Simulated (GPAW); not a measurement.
# Diamond: the fall of the electronic dielectric constant under a scissors shift of the empty bands

## Problem

Density-functional calculations with a semilocal functional such as PBE place the empty bands of an insulator too low. A common repair, the scissors correction, raises all of them by one energy $\Delta$. Anyone who uses such a calculation for the refractive index of diamond then needs to know how far the index falls, preferably without repeating the response calculation.

The gap of diamond is indirect, but light couples states of equal $\mathbf{k}$, so only direct transitions enter here. The starting structure was taken from the Crystallography Open Database. The shift is a chosen value, not a computed self-energy.

| quantity | symbol | value | unit | origin |
| --- | --- | --- | --- | --- |
| origin of the cell | $\text{cell}$ | measured (diffraction) | – | structure |
| k-point mesh of the calculation | $\mathbf{k}$ | 17×17×17 | – | setting of the run |
| Lorentzian broadening of the spectrum | $\eta$ | 0.15 | eV | setting of the run |
| least direct gap on the mesh | $E_g^{dir}$ | 5.597 | eV | computed [1] |
| scissors shift | $\Delta$ | 1.6 | eV | chosen condition |
| static ε₁, unshifted, without local fields | $\varepsilon(0)$ | 5.9213 | – | computed [2] |
| photon energy below the edge | $E_b$ | 2.78 | eV | chosen condition |
| ε₁ there, unshifted | $\varepsilon(E_b)$ | 6.3082 | – | computed [2] |
| static ε₁, unshifted, with local fields (RPA) | $\varepsilon_{LF}(0)$ | 5.777 | – | computed [2] |

[1] Computed: GPAW 26.7.0, DFT, PBE, plane-wave PAW (GPAW data sets), scalar-relativistic, bands on a dense mesh at fixed density.

[2] Computed: GPAW 26.7.0, DFT, PBE, plane-wave PAW (GPAW data sets), scalar-relativistic, linear-response TDDFT, optical limit.

1. Show how a rigid shift changes the absorption spectrum and the static dielectric constant.
2. Replace the spectrum by one oscillator, find its energy from the dispersion below the edge, and estimate the shifted constant without local fields.
3. Carry the estimate over to the constant with local fields, and find the relative fall of the refractive index.
4. Find a lower bound that needs only the direct gap besides $\varepsilon(0)$, and decide whether the one-oscillator estimate lies above or below the full sum over transitions.

## What the shift does to each transition

For independent transitions, with both spins counted and in Gaussian units, linear response in the length form gives

$$\varepsilon(E)-1=\frac{16\pi e^2}{N_kV}\sum_{k,v,c}|\langle c|x|v\rangle|^2\,\frac{E_{cv}}{E_{cv}^2-E^2},\qquad E_{cv}=E_c-E_v .$$

Here $V$ is the cell volume and $N_k$ the number of $\mathbf{k}$ points. Since $e^2$ is an energy times a length, the right side has no unit. At $E=0$ the last factor becomes $1/E_{cv}$. Giving $E$ a vanishing positive imaginary part yields the absorption,

$$\varepsilon_2(E)=\frac{8\pi^2e^2}{N_kV}\sum_{k,v,c}|\langle c|x|v\rangle|^2\,\delta(E-E_{cv}).$$

The scissors operator changes energies but not orbitals, so $\langle c|x|v\rangle$ stays as it was. Each line of $\varepsilon_2$ moves up by $\Delta$ with its height kept, and

$$\varepsilon_\Delta(0)-1=\frac{16\pi e^2}{N_kV}\sum_{k,v,c}\frac{|\langle c|x|v\rangle|^2}{E_{cv}}\,\frac{E_{cv}}{E_{cv}+\Delta}.$$

The momentum form holds a trap. The current is set by the velocity $(i/\hbar)[H,x]$, and the scissors operator does not commute with $x$. The velocity matrix element therefore grows to $i(E_{cv}+\Delta)\langle c|x|v\rangle/\hbar$. If the old $p_{cv}/m$ is kept in its place, each share scales as $[E_{cv}/(E_{cv}+\Delta)]^3$, and for small $\Delta$ the fall comes out three times too large.

## One oscillator from the dispersion

The approximation is to give all transitions one energy $E_0$:

$$\varepsilon(E)-1=(\varepsilon(0)-1)\frac{E_0^2}{E_0^2-E^2}.$$

At $E=E_b$ the ratio of the susceptibilities is

$$q=\frac{\varepsilon(0)-1}{\varepsilon(E_b)-1}=1-\frac{E_b^2}{E_0^2},\qquad E_0=\frac{E_b}{\sqrt{1-q}}.$$

With numbers,

$$q=\frac{5.9213-1}{6.3082-1}=0.92711,$$

$$E_0=\frac{2.78\ \text{eV}}{\sqrt{1-0.92711}}=10.3\ \text{eV}.$$

The common scaling factor is

$$f=\frac{E_0}{E_0+\Delta}=\frac{10.3\ \text{eV}}{10.3\ \text{eV}+1.6\ \text{eV}}=0.8655,$$

and the shifted constant without local fields is

$$\varepsilon_\Delta(0)=1+(5.9213-1)\times0.8655=5.259 .$$

## Local fields and the refractive index

The input 5.777 comes from a response matrix that holds only the shortest reciprocal vectors, with few empty bands in the sum. It contains only part of the local-field effect. Applying the same factor to this constant is a further approximation:

$$\varepsilon_{\Delta,LF}(0)=1+(5.777-1)\times0.8655=5.134 .$$

The estimated fall is thus 0.643. Since $n=\sqrt{\varepsilon}$ in the transparent range,

$$-\frac{\delta n}{n}=1-\sqrt{\frac{5.134}{5.777}}=5.7\,\% .$$

The sign of the error made by the common factor can be argued. In the symmetrized dielectric matrix, with $B$ the block of nonzero reciprocal vectors,

$$\varepsilon_{LF}=\varepsilon_{00}-\sum_{G,G'\neq0}\varepsilon_{0G}\,(B^{-1})_{GG'}\,\varepsilon_{G'0}.$$

If every element of the susceptibility matrix scales by $f$, the two outer factors give $f^2$, while $B^{-1}$ grows by at most $1/f$. The subtracted term then scales by something between $f^2$ and $f$. Using $f$ subtracts too much.

The same formula shows what the short set of vectors does. The static matrix is positive definite, so with the bands kept, every added vector can only enlarge the subtracted term. The lowering found here, 5.9213 − 5.777 = 0.144, therefore must not be read as the size of the local-field effect in diamond.

## Bounds on the shifted constant

The factor $E_{cv}/(E_{cv}+\Delta)$ rises with $E_{cv}$, so the fall is greatest if all strength sits at the least direct gap:

$$\varepsilon_{\min}=1+\frac{(5.9213-1)\times5.597}{5.597+1.6}=1+\frac{27.54}{7.197}=4.827 .$$

The oscillator gives a closer bound. Let $u=1/E_{cv}$, and let $\langle\ \rangle$ be the average weighted by each transition's share of $\varepsilon(0)-1$. The dispersion gives

$$\frac1q=\left\langle\frac{1}{1-E_b^2u^2}\right\rangle\ge\frac{1}{1-E_b^2\langle u^2\rangle},$$

because the function is convex in $u^2$. Hence $1/E_0^2\ge\langle u^2\rangle\ge\langle u\rangle^2$. The true factor is convex in $u$, so

$$\left\langle\frac{1}{1+\Delta u}\right\rangle\ge\frac{1}{1+\Delta\langle u\rangle}\ge\frac{1}{1+\Delta/E_0}=f .$$

Dispersion favours low transitions more strongly than the shift does. Without local fields, the estimate therefore cannot lie above the full sum, apart from rounding and broadening.

## Comparison with the shifted response calculation

The references are response calculations at the same level as the input, repeated with shifted bands. They test the reduction to one oscillator and, in the second row, also the common factor for local fields. They do not test the PBE spectrum, nor the small numbers of empty bands and reciprocal vectors, which input and reference share. "Full" means here that every transition is shifted separately, not that bands and vectors are complete.

| quantity | model | reference value | unit | model less reference |
| --- | --- | --- | --- | --- |
| without local fields, against the sum over states with shifted bands | 5.259 | 5.299 (a) | – | −0.040 (−0.8 %) |
| with local fields, against the RPA calculation with shifted bands | 5.134 | 5.182 (a) | – | −0.048 (−0.9 %) |

(a) Full calculation, as in [2].

Both estimates are low, as argued. The misses are under one per cent of $\varepsilon$, but the fairer measure is the fall itself. With local fields the estimate falls by 0.643 and the full calculation by 0.048 less, so the estimated fall is about 8 % too large. For the refractive index this means a fall of 5.7 %, where the full calculation gives about 5.3 %.

Most of this comes from the spread of transition energies. Without local fields, one oscillator would need an $E_0$ of about 11 eV, in place of 10.3 eV, to give the reference value. The broadening enters $\varepsilon_1$ below the edge only in second order, at roughly 0.001, and cannot explain it.

The further 0.008 comes from the common factor for local fields. In the estimate, local fields lower the shifted constant by 0.125, the difference between 5.259 and 5.134. In the full calculation they lower it by 0.008 less. This error is a share of the subtracted term, so its size holds only for the short set of vectors used here and may grow with a longer one.

The choice of $\Delta$ matters more than either of these two errors: changing it by 0.3 eV moves the result by about 0.1. The part of the local fields that the short set of vectors leaves out is not measured by this comparison.

## Range of validity

- **Size of the shift.** The estimate is good while $\Delta$ is well below $E_0$. For a larger shift, or a downward one that nearly closes the direct gap, the full sum over transitions is needed.
- **Form of the shift.** If the correction varies strongly between bands or changes the orbitals, quasiparticle energies and orbitals must replace the rigid shift.
- **Bands and reciprocal vectors.** The comparison shows how well the estimate follows a response calculation with the same truncation. For the constant itself, the numbers of empty bands and of reciprocal vectors must first be raised until the value with local fields no longer changes.
- **Electron–hole coupling.** The attraction is absent from both estimate and reference. It would raise the constant again, so the shifted value alone is not a prediction for real diamond. The Bethe–Salpeter equation takes over here.
- **Temperature.** The lattice is held fixed. When thermal expansion and vibrations shift the bands appreciably, electron–phonon corrections must be added.
- **Doping.** The formula holds for filled valence and empty conduction bands. In heavily doped diamond, free carriers add a Drude term and block some transitions.
- **Crystal size.** In grains of a few nanometres, confinement and surface states change the matrix elements, and the polarizability of the whole particle replaces the bulk constant.

Measured cost of this study's runs, whether or not they are used above (GPAW, PBE, C, 2 atoms, cutoff 500 eV), all on 1 thread of Intel Xeon Platinum 8488C (Sapphire Rapids), shared host:

| run | k-mesh | local-field cutoff | runs | wall time |
| --- | --- | --- | --- | --- |
| SCF | 11×11×11 | – | 1 | 4.4 s |
| states at fixed density | 17×17×17 | – | 1 | 11 s |
| dielectric function | 17×17×17 | 50 eV | 2 | 2.7 s each |

Each time is that of one step. Some steps read the files of earlier runs, which need not all be listed here.
